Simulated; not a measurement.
# CaO (Fm-3m): Ca_i (8-fold void), q = +2, part 2 of 2

Aim: the structure, spin and electronic states of Ca_i (8-fold void) in CaO (Fm-3m) with charge +2. The model is a cell of 54 host atoms with 1 Ca put in.

Plane-wave PAW DFT, r2SCAN; relaxation and single points of a defect supercell at fixed charge in a uniform background.

So far: Set-up; Geometry, r2SCAN.

## 3. Levels and charges at this geometry

Level of this step: plane-wave PAW DFT, r2SCAN; single point of a charged defect supercell on the structure relaxed with r2SCAN; PAW set soft_1.

The relaxed structure is kept and the sampling changed to a 2×2×2 shifted mesh. This run also reports how far each state near the gap is spread.

The sampling is now a 2×2×2 shifted mesh.

Input file qp2.point/input.yaml:

```yaml
crystal:
  checkpoint: "../qp2.relax.run"
  host: checkpoint
total_charge: 2
basis:
  ecutwfc: 500
  xc_grid: 2
hamiltonian:
  xc: r2scan
  pseudopotentials: { kind: paw, paw: { folder: soft_1 } }
kpoints:
  mp_grid: { grid: [2, 2, 2], shift: [0.5, 0.5, 0.5] }
scf:
  occupations: { method: fermi_dirac, width: 0.01 }
  max_iter: 80
output:
  forces: true
  eigenvalues: true
  charged_corrections:
    epsilon: 3.85
    static_epsilon: 16.67
    defect_position: [0.083333, 0.75, 0.75]
  eigenstates: { localisation: true }
  populations: true
  band_densities: [{ bands: [v1, v1] }, { bands: [c1, c1] }]
  write_density: true
  write_potential: true
  volumetric_format: npy
  elf: true
checkpoint:
  read: "../qp2.relax.run"
  write: "../qp2.point.run"
  compress: false
  write_wavefunctions: false
  write_every: 100000
```

Run with:

```console
> dft run input.yaml --threads 8 --pin off --max-ram 15073MiB --backend cpu --events-out ev --progress --plain --runs-dir out
```

Numbers of over 12 decimals in the logs are rounded to 6 here.

Output:

```text
[...]
crystal.checkpoint: the structure is that of <dir>, a `relax` run, at its step 7: its result, under r2scan at a charge of 2 e; 55 atoms read, 0 with a starting moment; crystal.structure_sha256 for this input is
[...]
Crystal: 55 atoms, lattice volume = 744.345 Å³
Basis set: ecut = 500 eV, 18883 PW (Γ), exchange–correlation on 150×150×150 points (8 copies of the dense FFT grid, shifted against one another)
Bands: 275, of which v1, the nominal top of the filled ones, is band 220 counted from 1 (219 counted from 0)
Symmetry: 1 space group operations
[...]
k-points: 4 of 8 (time reversal used)
[...]
Stability of the state it starts from, as read at its close in the unpolarized treatment: not read negative (Ritz values of 1 − χ₀K, real part plus size of imaginary part, from 1.0 to 1.8, by its mixing steps under no symmetry)
[...]
SCF iter   6: F=-66478.549987 eV  HF=-66478.549987 eV  |F-HF|=1.18e-9  |Δ(HF+E_count)|=   2.03e-7  Δρ=1.80e-6  dr2=1.54e-8  dr2_τ=2.30e-9  ethr=2.27e-11  ⟨swp⟩=22.2  Hψ=8850  notcnv=0
SCF 1 converged in 6 iterations: F = -66478.549987 eV  dr2 = 1.54e-8
[...]
SCF converged after 6 iterations
Free energy (F): -66478.549987 eV
[...]
Internal energy: -66478.549987 eV  (E = F + TS)
E sigma→0 (E₀):  -66478.549987 eV
Fermi energy:    9.909059 eV
[...]
--- Forces (eV/Å), atoms counted from 1 ---
  atom   1  Ca    -0.00033739     0.00172281    -0.00079209
  atom   2  O      0.00595124     0.00130789     0.00087978
  [... 2 atoms left out ...]
  atom   5  Ca    -0.01781088     0.00735584    -0.01720116
  [... 6 atoms left out ...]
  atom  12  O     -0.01944767     0.00389908    -0.01819305
  atom  13  Ca    -0.02017625    -0.01821537     0.01316172
  [... 2 atoms left out ...]
  atom  16  O     -0.01577431    -0.01643464     0.00442364
  atom  17  Ca     0.01850238     0.01815996     0.02231185
  atom  18  O      0.00413074     0.00417277     0.00793398
  [... 16 atoms left out ...]
  atom  35  Ca     0.00997985    -0.01584739    -0.01912077
  [... 5 atoms left out ...]
  atom  41  Ca     0.00056287    -0.00391242    -0.00112621
  [... 12 atoms left out ...]
  atom  54  O      0.00334979    -0.01901871    -0.01687410
  atom  55  Ca     0.01979198     0.02187203     0.01936054
  max |Σ_I F_I| component: 2.34e-2 eV/Å
--- Charged-cell corrections in eV (Makov–Payne, q = +2.000 e, ε = 3.850 of the electrons, 16.670 with the ions) ---
[...]
E_corr1          = +2.383980  (monopole, q²α_M/2εL)
  F Makov-Payne    = n/a  (the rows are of the electrons' constant alone; dft place-levels tells what screens the charge)
[...]
--- Band table (eV) ---
[...]
[... further k-points left out ...]
--- Löwdin populations: 55 sites ---
  site symbol       q [e]
     0     Ca      8.3312
     1      O      7.3595
  [... 2 atoms left out ...]
     4     Ca      8.3021
  [... 6 atoms left out ...]
    11      O      7.3470
    12     Ca      8.3021
  [... 2 atoms left out ...]
    15      O      7.3470
    16     Ca      8.3015
    17      O      7.3470
  [... 16 atoms left out ...]
    34     Ca      8.3021
  [... 5 atoms left out ...]
    40     Ca      8.3311
  [... 12 atoms left out ...]
    53      O      7.3470
    54     Ca      8.2315
  spilling = 0.018845 (of n_electrons = 440.000000)
--- Band densities, each state counted as filled ---
  window                                       electrons  max residual (eV)  cut levels
  bands: [v1, v1]                               2.000000             3.5e-9           1
  bands: [c1, c1]                               2.000000             4.3e-5           1
```

It took 1.7 min on 8 threads of Arm Neoverse N1, shared host; peak memory 4.8 GiB.

Reading the cycles: dr2 is the Hartree energy of the density residual (eV), the measure of convergence; HF is the Harris–Foulkes estimate of the energy, which meets the free energy F at convergence.

Under r2SCAN at a 2×2×2 shifted mesh the largest force component on this structure is 0.02 eV/Å.

From eigenstates.tsv, first k-point; energies on the run's zero. The participation number counts the atoms that a state is spread over, of 55; bands count from 0.

```tsv
spin	band	energy (eV)	occupation	participation	largest share on	share
both	214	7.372	2.00	21.7	O6	0.08
both	215	7.425	2.00	14.0	O26	0.19
both	216	7.425	2.00	13.9	O22	0.18
both	217	7.533	2.00	15.0	O46	0.16
both	218	7.653	2.00	17.4	O46	0.13
both	219	7.653	2.00	17.4	O46	0.13
both	220	12.333	0.00	40.9	Ca55	0.05
both	221	12.334	0.00	40.9	Ca55	0.05
both	222	12.520	0.00	40.7	Ca17	0.06
both	223	12.789	0.00	36.5	Ca5	0.07
both	224	12.789	0.00	36.5	Ca35	0.06
```

Under r2SCAN at the first k-point of a 2×2×2 shifted mesh, the highest filled state is spread over 17 of 55 atoms, and the lowest empty one, 4.68 eV above it, is spread over 41 of 55 atoms.

Valence electrons by atom (Löwdin), nearest atoms first, with the excess over far atoms of the same element, which can also hold differences between inequivalent host sites (the log counts sites from 0):

```tsv
atom	distance from the centre (Å)	electrons	excess
Ca55	0.01	8.232	-0.099
O18	2.10	7.347	-0.013
O54	2.11	7.347	-0.013
O16	2.11	7.347	-0.013
O12	2.11	7.347	-0.013
Ca5	2.49	8.302	-0.028
Ca13	2.49	8.302	-0.028
Ca35	2.49	8.302	-0.028
```

Smooth density of the highest filled band in the ac plane at fractional y = 0.750, through the centre, with atoms of Ca within 0.45 Å of it.

Ten steps, logarithmic in the rise over the least value, from '0' (0.00 × 1e-2 Å⁻³) to '9' (4.06 × 1e-2 Å⁻³), each cell a mean:
```
00011100121245432121001110000
00123320011246765211001232100
00123442000136887531001244210
01112343100013699753100123321
12200133200001478864200001221
11211111100000135654200000011
00122111000000002332100000000
00011000000000000221001110000
00011100001111211121123321000
00012221000112443210124442100
00012332100002466420013454211
10001343100000367631001234432
10000133200000146542000014543
10000001100000013431000002332
00010000000000001111000000121
01233210110122210110001100011
22456531121245542222123332112
22578763121246886321124565311
01368986311036899641013577531
00146887531003799853001356531
00012567642000367763100012332
00000135532000024543100000121
00000012321000001222100000011
00000000110122211111000000000
```
Columns run along a (10.2 Å), rows up along c (10.2 Å). Atoms in or near the plane, at fractional coordinates: Ca at (0.08, 0.75).

Smooth density of the lowest empty band in the ac plane at fractional y = 0.750, through the centre, with atoms of Ca within 0.45 Å of it.

Ten steps, logarithmic in the rise over the least value, from '0' (0.02 × 1e-2 Å⁻³) to '9' (1.85 × 1e-2 Å⁻³), each cell a mean:
```
74245555676444444677555542478
75214432466312221256523431157
76532322466520120046653221246
77764323566653221135665431346
89986422456665320135666542246
89998641246666541035666641146
78999765335676654345666663256
77888777776666666677666666677
76666666898766555688655566799
75334433578743331267612343478
64012111036752111246642121146
66433223345665322345654332246
66655423456676531345665442245
66666542466676652145666553135
66666654466666665356666665435
66655666666666666677665556777
75444445776544445678654444578
74012111466301221157522332136
65301110356420110146642121125
66532222345543221245665421245
66654211345554320145666652145
67665420345555431045677765346
66666654355555554346666666777
65566666666555556667666655789
```
Columns run along a (10.2 Å), rows up along c (10.2 Å). Atoms in or near the plane, at fractional coordinates: Ca at (0.08, 0.75).

ELF in the ac plane at fractional y = 0.750, through the centre, with atoms of Ca within 0.45 Å of it. It is the smooth field of the valence electrons, not physical close to the nuclei.

Ten even steps from '0' (0.02) to '9' (0.85), each cell a mean:
```
41135215997214412799502441146
10168741477316862268612786201
00158985122116998312202799720
67425898510015899730002699831
89973488630003677752001468832
89997224310000122221000023421
59999610000000001321000000000
04788610243000004886200001441
20022100377302411799612421476
41145541156413772268612773246
30168996113214898312203798412
00048998610003799830002799851
00015777630002578752001467863
00001122210000122221000012221
00000012210000001321000000232
51010026873001004886200101588
84035215997214411799512540389
84148741587316872268613785137
32148985123116998313303799621
00038998510015899730002689862
00015777630003577752001355553
00001222210000122221000001111
10000012310000002321000001443
40010026874001004886200100477
```
Columns run along a (10.2 Å), rows up along c (10.2 Å). Atoms in or near the plane, at fractional coordinates: Ca at (0.08, 0.75).

From the caveats of place-levels on the r2SCAN run of this state at a 2×2×2 shifted mesh, each cut to its opening words:

- charge +2: how wide its charge is, is not read beside other atoms or cores, and a band state would take no correction
- charge +2: its alignment with the host at atomic sites is doubtful: the mean over the far sites moves by -0.0533 eV from their farther parts to their nearer, more than [...]
- charge +2: its displacements don't fall off away from the defect: farther atoms stand 0.014 Å off the host's places

## 4. Results

| Item | Value |
| --- | --- |
| charge | +2 |
| total moment | none, the run has no spin polarisation |
| energy gained in the first finished relaxation of this state as set up | 7.74 eV, from the start as set up |
| largest displacement from the places given at the start | 0.42 Å |
| neighbours of Ca55 | O 2.11, O 2.11, O 2.11, O 2.11, Ca 2.49, Ca 2.49, Ca 2.49, Ca 2.49 Å |
| highest filled state at the first k-point | spread over 17 of 55 atoms |
| lowest empty state at the first k-point | 4.68 eV above it, spread over 41 of 55 atoms |

In words: At charge +2 the cell relaxes by 7.74 eV from its start (a figure that depends in part on that start) in its first finished relaxation; after the last one (r2SCAN) atoms stand up to 0.42 Å from the places given at the start; at the first k-point the highest filled state is spread over 17 of 55 atoms and the lowest empty one lies 4.68 eV above it. place-levels (r2SCAN) holds charge +2 at 0 μB, and puts (+2/+1) at 3.96 eV above the valence top, with a gap of 4.20 eV. The energy fell by 7.742 eV from the randomly displaced start; against the sites as typed, Ca17 ends farthest off, by 0.42 Å, once the mean shift is taken out. Against a neutral run at the same places, place-levels reads the difference in charge as wide (2.96 Å where it is widest against the cell, wide from 1.44 Å); the carrier so read can be that of either run. Limits: r2SCAN makes the gap too small and tends to spread out bound carriers.

[Logs are printed without paths, hosts, clocks, repeated set-up lines and the standing remarks that a program may print on its own settings, such as how far it seeks lower states.]

[Hosts, paths, dates, database ids (printed as entryN), source tags and the programs' standing remarks are cut or masked in the printed files.]

[A defect's name tells the site on which it was built; relaxed atoms can leave that site.]

[For some hosts the program warned that the k-mesh of the response run may be too coarse for force constants and the static dielectric constant; such warnings are not shown here.]
